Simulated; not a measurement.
# Lattice dynamics of Cr (Im-3m, 1 atom in the cell)

Aim: the vibrations of Cr (Im-3m, 1 atom in the cell), their spectra, and whether the structure is stable.

Method: DFT PBE, scalar-relativistic, plane waves, PAW.

## (1) The structure

The structure is cubic, space group Im-3m (No. 229). The conventional cell has a = 2.884 Å, b = 2.884 Å, c = 2.884 Å, α = 90.00°, β = 90.00°, γ = 90.00°. Cr has 8 Cr at 2.50 Å nearest.

## (2) A magnetic order at the starting cell, 1 atoms

Phonons depend on the magnetic state, so simple orders are compared first, at the starting cell. This run starts ferromagnetic.

The input, input.yaml:

```yaml
crystal:
  lattice:
    - [-1.44195, 1.44195, 1.44195]
    - [1.44195, -1.44195, 1.44195]
    - [1.44195, 1.44195, -1.44195]
  atoms:
    - { symbol: Cr, position: [0.0, 0.0, 0.0], spin: 3.0 }
kpoints:
  mp_grid: { grid: [14, 14, 14] }
hamiltonian:
  xc: pbe
scf:
  occupations: { method: gaussian, width: 0.05 }
  max_iter: 100
output:
  forces: true
  stress: true
  eigenvalues: true
  populations: true
magnetization:
  spin_polarized: true
```

Command:

```sh
$ dft run input.yaml --threads 4 --pin off --max-ram 7168MiB --backend cpu --events-out ev --progress --plain --runs-dir out
```

Numbers of over 12 decimals in the logs are rounded to 6 here.

The program printed:

```text
Engine: dft, aarch64-unknown-linux-gnu
Pseudopotentials: kind: paw
Pseudopotential: Cr, paw, valence charge 14, recommended cutoff 420 eV (normal), Cr.paw
Functional definition: PBE
  parameter kappa = 0.804
  parameter beta = 0.066725
  exchange = pbe_x(kappa = kappa, mu = beta*pi^2/3)
  correlation = pbe_c(beta = beta)
Crystal: 1 atoms, lattice volume = 11.993 Å³
[...]
k-point 2 ↑: bands = [... 3 lower, -24.1089, 11.6827, 17.4427, 17.6561, 18.3122, 19.4540, 19.7468, 38.4098, ... 2 higher]
  k-point 103 ↓: bands = [... 3 lower, -24.6739, 14.5068, 14.5068, 20.9528, 20.9528, 20.9528, 28.8458, 28.8458, ... 2 higher]
--- Löwdin populations: 1 site ---
  site symbol       q [e]    m [muB]
     0     Cr     13.8989    -0.0000
  spilling = 0.007224 (of n_electrons = 14.000000)
[key lines of the parts left out:]
SCF converged after 11 iterations
Magnetization: -0.0000 μB (7.0000 up, 7.0000 down)
Free energy (F): -3377.718686 eV
Fermi energy:    18.701518 eV
P = ⅓ Tr σ = -8.9540 GPa (-89.540 kbar)
```

Elapsed: 1.5 s, on 4 threads of Arm Neoverse V1, shared host; peak memory 0.29 GiB.

Numbers from this step:

- pressure: -8.954 GPa
- volume per atom: 11.99 Å³
- gap on the k-mesh: 0 eV

The starting moments have collapsed: the run ends non-magnetic.

## (3) A magnetic order at the starting cell, 2 atoms

Phonons depend on the magnetic state, so simple orders are compared first, at the starting cell. This run starts antiferromagnetic, q = (0.5, 0.5, 0.5).

System of this step: Cr (Im-3m, 2 atoms in the cell). The structure is cubic, space group Im-3m (No. 229). The conventional cell has a = 2.884 Å, b = 2.884 Å, c = 2.884 Å, α = 90.00°, β = 90.00°, γ = 90.00°. Cr has 8 Cr at 2.50 Å nearest.

input.yaml, the sections that differ from step 2:

```yaml
crystal:
  lattice:
    - [0.0, 0.0, -2.8839]
    - [0.0, -2.8839, 0.0]
    - [-2.8839, 0.0, 0.0]
  atoms:
    - { symbol: Cr, position: [0.5, 0.5, 0.5], spin: -3.0 }
    - { symbol: Cr, position: [0.0, 0.0, 0.0], spin: 3.0 }
kpoints:
  mp_grid: { grid: [10, 10, 10] }
# hamiltonian, scf, output, magnetization: as in step 2
```

The program printed:

```text
[...]
Crystal: 2 atoms, lattice volume = 23.985 Å³
Basis set: ecut = 420 eV, 461 PW (Γ), exchange–correlation on 40×40×40 points (8 copies of the dense FFT grid, shifted against one another)
Bands: 21, of which v1, the nominal top of the filled ones, is band 14 counted from 1 (13 counted from 0)
Symmetry: 48 space group operations
[...]
k-point 2 ↑: bands = [... 10 lower, 14.9603, 17.6878, 17.6878, 17.9881, 19.2929, 20.0620, 20.3131, 20.3131, ... 3 higher]
  k-point 55 ↓: bands = [... 10 lower, 16.0407, 16.8079, 16.8079, 16.8079, 19.6986, 19.6986, 20.7184, 20.7184, ... 3 higher]
--- Löwdin populations: 2 sites ---
  site symbol       q [e]    m [muB]
     0     Cr     13.8978    -1.3241
     1     Cr     13.8978     1.3241
  spilling = 0.007300 (of n_electrons = 28.000000)
[key lines of the parts left out:]
SCF converged after 9 iterations
Magnetization: 0.0000 μB (14.0000 up, 14.0000 down)
Free energy (F): -6755.492166 eV
Fermi energy:    18.568774 eV
P = ⅓ Tr σ = -2.8902 GPa (-28.902 kbar)
```

The job ended after 1.4 s (4 threads; peak memory 0.35 GiB).

The cell carries a net spin moment of 0.00 μB and an absolute one of 2.50 μB, so the moments cancel.

## (4) A magnetic order at the starting cell, 2 atoms (run 2)

Phonons depend on the magnetic state, so simple orders are compared first, at the starting cell. This run starts antiferromagnetic, q = (0, 0, 0.5).

input.yaml, the sections that differ from step 3:

```yaml
crystal:
  lattice:
    - [-1.44195, 1.44195, 1.44195]
    - [1.44195, -1.44195, 1.44195]
    - [2.8839, 2.8839, 0.0]
  atoms:
    - { symbol: Cr, position: [0.0, 0.0, 0.0], spin: 3.0 }
    - { symbol: Cr, position: [0.5, 0.5, 0.5], spin: -3.0 }
kpoints:
  mp_grid: { grid: [12, 12, 8] }
# hamiltonian, scf, output, magnetization: as in step 3
```

The program printed:

```text
[...]
Crystal: 2 atoms, lattice volume = 23.985 Å³
Basis set: ecut = 420 eV, 459 PW (Γ), exchange–correlation on 36×36×60 points (8 copies of the dense FFT grid, shifted against one another)
Bands: 21, of which v1, the nominal top of the filled ones, is band 14 counted from 1 (13 counted from 0)
Symmetry: 8 space group operations
[...]
k-point 2 ↑: bands = [... 10 lower, 16.4716, 17.5121, 17.6822, 18.1765, 18.2210, 19.4939, 19.6459, 19.7383, ... 3 higher]
  k-point 214 ↓: bands = [... 10 lower, 15.9320, 15.9320, 18.1397, 18.1397, 18.9730, 18.9730, 21.1395, 21.1395, ... 3 higher]
--- Löwdin populations: 2 sites ---
  site symbol       q [e]    m [muB]
     0     Cr     13.8973     0.0000
     1     Cr     13.8973    -0.0000
  spilling = 0.007333 (of n_electrons = 28.000000)
[key lines of the parts left out:]
SCF converged after 12 iterations
Magnetization: 0.0000 μB (14.0000 up, 14.0000 down)
Free energy (F): -6755.449284 eV
Fermi energy:    18.602162 eV
P = ⅓ Tr σ = -9.0019 GPa (-90.019 kbar)
```

Elapsed: 6.3 s, on 4 threads; peak memory 0.53 GiB; 23 s of CPU time.

No moment survives the cycle: this start ends non-magnetic.

## (5) The orders compared

An antiferromagnetic start is carried into the relaxation if it ends more than 3 meV per atom below the ferromagnetic start.

Numbers from this step:

```
start carried on : antiferromagnetic, q = (0.5, 0.5, 0.5)
```

Orders, by row:

```tsv
starting order	atoms	energy from the first start (meV/atom)	largest moment (μB)	gap on mesh (eV)	net moment of the cell (μB)	order kept
ferromagnetic	1	0	0	0	0	no
antiferromagnetic, q = (0.5, 0.5, 0.5)	2	-28.1	1.17	0	0	yes
antiferromagnetic, q = (0, 0, 0.5)	2	-6.5	0	0	0	no
```

The start carried on is the antiferromagnetic, q = (0.5, 0.5, 0.5) one.

## (6) Relaxation

Harmonic phonons are second derivatives at a point where the forces vanish, and they are wanted at zero stress, so atoms and cell are relaxed first.

input.yaml, the sections that differ from step 4:

```yaml
crystal:
  lattice:
    - [0.0, 0.0, -2.8839]
    - [0.0, -2.8839, 0.0]
    - [-2.8839, 0.0, 0.0]
  atoms:
    - { symbol: Cr, position: [0.5, 0.5, 0.5], spin: -1.17 }
    - { symbol: Cr, position: [0.0, 0.0, 0.0], spin: 1.17 }
kpoints:
  mp_grid: { grid: [14, 14, 14] }
scf:
  occupations: { method: gaussian, width: 0.1 }
relax:
  adjacent_minimum: "off"
  f_tol: 0.005
  max_steps: 80
  cell: { stress_tol: 0.05 }
# hamiltonian, output, magnetization: as in step 4
```

The program printed:

```text
[...]
Crystal: 2 atoms, lattice volume = 23.985 Å³
Basis set: ecut = 420 eV, 461 PW (Γ), exchange–correlation on 40×40×40 points (8 copies of the dense FFT grid, shifted against one another)
Bands: 20, of which v1, the nominal top of the filled ones, is band 14 counted from 1 (13 counted from 0)
Symmetry: 48 space group operations
[...]
k-points: 120 of 2744
[...]
Starting moments: Σ|m| = 2.34 μB on 2 of 2 sites
[...]
SCF iter   1: F=—  HF=-6760.033504 eV  |F-HF|=—  |Δ(HF+E_count)|=         —  Δρ=1.19e-1 (↑1.19e-1 ↓1.19e-1)  dr2=1.09e1  dr2_m=7.02e-2  M=0.000 μB ∫|m|=1.684 μB  β_m=0.30  ethr=3.10e-3  ⟨swp⟩=3.4  Hψ=8118  notcnv=0
[...]
SCF iter  11: F=-6755.496005 eV  HF=-6755.496005 eV  |F-HF|=4.60e-10  |Δ(HF+E_count)|=   3.51e-9  Δρ=1.02e-6 (↑1.02e-6 ↓1.02e-6)  dr2=6.20e-10  dr2_m=3.69e-11  M=0.000 μB ∫|m|=2.418 μB  ethr=2.89e-11  ⟨swp⟩=4.8  Hψ=8117  notcnv=0
SCF 1 converged in 11 iterations: F = -6755.496005 eV  dr2 = 6.20e-10
[...]
relax step   1: F+E_penalty+E_count = -6755.49600545 eV  Δ(F+E_penalty+E_count) = +0.000e0 eV  max|allowed force component| = 7.006e-46 eV/Å  Δτ_max = 0.0000 Å  P = -3.315 GPa  Ω = 23.985 Å³  (11 SCF iters, dr2 threshold 1.00e-7 eV, accepted)
Crystal: 2 atoms, lattice volume = 23.690 Å³
[...]
Starting moments: Σ|m| = 2.34 μB on 2 of 2 sites; this step starts from the density that it was given
[...]
iter 1 solved again at ethr=1.01e-5 eV; its pass at ethr=3.10e-3 eV (dr2=2.82e-3 eV) is discarded
[...]
SCF iter   8: F=-6755.500351 eV  HF=-6755.500351 eV  |F-HF|=6.41e-9  |Δ(HF+E_count)|=   5.93e-8  Δρ=3.67e-6 (↑3.67e-6 ↓3.67e-6)  dr2=8.44e-9  dr2_m=5.78e-10  M=0.000 μB ∫|m|=2.247 μB  ethr=1.04e-10  ⟨swp⟩=1.2  Hψ=6521  notcnv=0
SCF 2 converged in 8 iterations: F = -6755.500351 eV  dr2 = 8.44e-9
relax step   2: F+E_penalty+E_count = -6755.50035133 eV  Δ(F+E_penalty+E_count) = -4.346e-3 eV  max|allowed force component| = 7.035e-46 eV/Å  Δτ_max = 0.0000 Å  P = -1.190 GPa  Ω = 23.690 Å³  energy of the carried Pulay correction = +1.639e-4 eV  (8 SCF iters, dr2 threshold 2.00e-7 eV, accepted)
Crystal: 2 atoms, lattice volume = 23.528 Å³
[...]
SCF iter   7: F=-6755.501015 eV  HF=-6755.501015 eV  |F-HF|=2.88e-8  |Δ(HF+E_count)|=   3.08e-7  Δρ=8.54e-6 (↑8.54e-6 ↓8.54e-6)  dr2=3.83e-8  dr2_m=4.97e-9  M=0.000 μB ∫|m|=2.153 μB  ethr=5.98e-10  ⟨swp⟩=2.0  Hψ=8280  notcnv=0
SCF 3 converged in 7 iterations: F = -6755.501015 eV  dr2 = 3.83e-8
relax step   3: F+E_penalty+E_count = -6755.50101528 eV  Δ(F+E_penalty+E_count) = -6.639e-4 eV  max|allowed force component| = 0.000e0 eV/Å  Δτ_max = 0.0000 Å  P = +0.072 GPa  Ω = 23.528 Å³  energy of the carried Pulay correction = +2.548e-4 eV  (7 SCF iters, dr2 threshold 2.00e-7 eV, accepted)
[...]
relax step   4: F+E_penalty+E_count = -6755.50101216 eV  Δ(F+E_penalty+E_count) = +3.118e-6 eV  max|allowed force component| = 3.525e-46 eV/Å  Δτ_max = 0.0000 Å  P = -0.002 GPa  Ω = 23.537 Å³  energy of the carried Pulay correction = +2.498e-4 eV  (6 SCF iters, dr2 threshold 1.30e-8 eV, accepted)
[...]
SCF iter   8: F=-6755.500763 eV  HF=-6755.500763 eV  |F-HF|=0.00e0  |Δ(HF+E_count)|=  2.73e-11  Δρ=3.30e-8 (↑3.30e-8 ↓3.30e-8)  dr2=6.05e-13  dr2_m=6.71e-14  M=0.000 μB ∫|m|=2.158 μB  ethr=1.00e-12  ⟨swp⟩=3.4  Hψ=7727  notcnv=0
SCF 5 converged in 8 iterations: F = -6755.500763 eV  dr2 = 6.05e-13
relax step   5: F+E_penalty+E_count = -6755.50076312 eV  Δ(F+E_penalty+E_count) = +2.490e-4 eV  max|allowed force component| = 7.051e-46 eV/Å  Δτ_max = 0.0000 Å  P = -0.006 GPa  Ω = 23.537 Å³  stress off target by 5.54e-3 GPa  SCF on the basis re-selected at this cell (its energy is not comparable with the rows above)  (8 SCF iters)
basis re-selected at this cell: Δ(F+E_penalty+E_count) = +2.490e-4 eV, ΔP = -0.004 GPa vs the last step (what re-selecting the basis moved, of the pressure what is left beyond the Pulay correction that the steps carried, after the strain that the cell walked since its last selection, with what the two solves' SCF thresholds leave and, on support functions, any second-order correction that the steps lacked; it is no m [...]
SCF converged after 8 iterations
Magnetization: 0.0000 μB (14.0000 up, 14.0000 down)
Absolute magnetization: 2.1579 μB (∫|ρ↑−ρ↓|, with the PAW one-centre terms)
[...]
Per-site moments (μB) at R_I (Å): [(-1.006560, 1.023775), (1.006560, 1.023775)]
Free energy (F): -6755.500763 eV
[...]
Internal energy: -6755.498044 eV  (E = F + TS)
E sigma→0 (E₀):  -6755.499403 eV
Entropy (-TS):   -0.002720 eV (-1.360 meV/atom)
Fermi energy:    18.987662 eV
[...]
--- Stress (GPa, compression-positive) ---
       -0.005543      -0.000000       0.000000
       -0.000000      -0.005543       0.000000
        0.000000       0.000000      -0.005543
  P = ⅓ Tr σ = -0.0055 GPa (-0.055 kbar)
--- Band table (eV; the first three rows and the last of 240) ---
  k-point 0 ↑: bands = [... 10 lower, 14.8303, 18.1294, 18.1294, 18.1294, 20.2610, 20.2610, 21.6181, 21.6181, ... 2 higher]
  k-point 1 ↑: bands = [... 10 lower, 14.8923, 18.1217, 18.1217, 18.1647, 20.1837, 20.2905, 21.4730, 21.4730, ... 2 higher]
  k-point 2 ↑: bands = [... 10 lower, 15.0644, 18.1038, 18.1038, 18.2688, 19.9570, 20.3752, 21.0951, 21.0951, ... 2 higher]
  k-point 119 ↓: bands = [... 10 lower, 16.4436, 17.1140, 17.1140, 17.1140, 20.2015, 20.2015, 21.0693, 21.0693, ... 2 higher]
--- Relaxed structure (4 steps of the walk, 4 accepted, 1 SCFs on fresh bases) ---
  F+E_penalty+E_count = -6755.50076312 eV   max|allowed force component| = 7.051e-46 eV/Å   (the final SCF, on the basis selected at the relaxed cell)
  cell:  # Å, volume = 23.5369 Å³
    - [0, 0.0, -2.865826]
    - [0.0, -2.865826, 0.0]
    - [-2.865826, 0, 0]
  atoms:
    - { symbol: Cr, position: [0.5, 0.5, 0.5] }
    - { symbol: Cr, position: [0.0, 0.0, 0.0] }
--- Löwdin populations: 2 sites ---
  site symbol       q [e]    m [muB]
     0     Cr     13.8997    -1.1374
     1     Cr     13.8997     1.1374
  spilling = 0.007164 (of n_electrons = 28.000000)
```

Wall time 7.2 s (4 threads); peak memory 0.4 GiB.

Step by step:

```tsv
step	energy less that of the first step (eV)	largest force component (eV/Å)	pressure (GPa)	volume (Å³)
1	0.0000	0.0000	-3.32	23.99
2	-0.0043	0.0000	-1.19	23.69
3	-0.0050	0.0000	0.07	23.53
4	-0.0050	0.0000	0.00	23.54
5*	-0.0048	0.0000	-0.01	23.54
```

Relaxation steps marked * repeat the geometry before them on a plane-wave basis chosen anew for their cell, so energy and pressure can jump there.

The run keeps the 48 symmetry operations that it works with, so distortions that break them were not tested.

```tsv
conventional cell, symmetrised	before	after	change
a (Å)	2.884	2.866	-0.6 %
b (Å)	2.884	2.866	-0.6 %
c (Å)	2.884	2.866	-0.6 %
volume (Å³/atom)	11.99	11.77	-1.9 %
```

The relaxed structure:

```
Cr
1.0
     0.00000    0.00000   -2.86583
     0.00000   -2.86583    0.00000
    -2.86583    0.00000    0.00000
Cr
2
Direct
  0.50000 0.50000 0.50000
  0.00000 0.00000 0.00000
```

Numbers from this step:

* absolute magnetization: 2.158 μB
* site moments: -1.007, 1.007 μB
* pressure: -0.005543 GPa
* volume per atom: 11.77 Å³

In this step the volume went from 11.99 to 11.77 Å³/atom.

## (7) Relaxing to small forces for the phonons

Phonons need a cell at rest on their own settings, so the relaxation is repeated with tight tolerances on forces and stress, using the mesh and the filling of the phonon run that follows.

input.yaml, the sections that differ from step 6:

```yaml
crystal:
  lattice:
    - [0.0, 0.0, -2.8658264677]
    - [0.0, -2.8658264677, 0.0]
    - [-2.8658264677, 0.0, 0.0]
  atoms:
    - { symbol: Cr, position: [0.5, 0.5, 0.5], spin: -1.11 }
    - { symbol: Cr, position: [0.0, 0.0, 0.0], spin: 1.11 }
kpoints:
  mp_grid: { grid: [16, 16, 16] }
scf:
  occupations: { method: gaussian, width: 0.15 }
relax:
  adjacent_minimum: "off"
  f_tol: 0.001
  max_steps: 60
  cell: { stress_tol: 0.01 }
# hamiltonian, output, magnetization: as in step 6
```

The program printed:

```text
[...]
Crystal: 2 atoms, lattice volume = 23.537 Å³
Basis set: ecut = 420 eV, 461 PW (Γ), exchange–correlation on 40×40×40 points (8 copies of the dense FFT grid, shifted against one another)
Bands: 20, of which v1, the nominal top of the filled ones, is band 14 counted from 1 (13 counted from 0)
Symmetry: 48 space group operations
[...]
cell:  # Å, volume = 23.5408 Å³
    - [0, 0, -2.865982]
    - [0.0, -2.865982, 0]
    - [-2.865982, 0.0, 0]
  atoms:
    - { symbol: Cr, position: [0.5, 0.5, 0.5] }
    - { symbol: Cr, position: [0.0, 0.0, 0.0] }
--- Löwdin populations: 2 sites ---
  site symbol       q [e]    m [muB]
     0     Cr     13.9001    -1.1421
     1     Cr     13.9001     1.1421
  spilling = 0.007135 (of n_electrons = 28.000000)
[key lines of the parts left out:]
SCF converged after 6 iterations
Magnetization: 0.0000 μB (14.0000 up, 14.0000 down)
Free energy (F): -6755.501666 eV
Fermi energy:    18.984292 eV
P = ⅓ Tr σ = 0.0007 GPa (0.007 kbar)
```

It took 7.3 s on 4 threads; peak memory 0.43 GiB.

Little changed from the start: no atom moved by 0.005 Å and no cell edge by 0.1 %.

This step gave:

```
absolute magnetization : 2.164 μB
site moments           : -1.009, 1.009 μB
pressure               : 6.61e-4 GPa
```

The forces vanish by symmetry and the pressure is 0.001 GPa, within the tolerances set. The cell now holds 11.77 Å³/atom.

(Part 1 of 3 ends here.)

[Logs are printed without paths, hosts, clocks, repeated set-up lines and the standing remarks that a program may print on its own settings, such as how far it seeks lower states.]

[Hosts, paths, dates, database ids (printed as entryN), source tags and the programs' standing remarks are cut or masked in the printed files.]
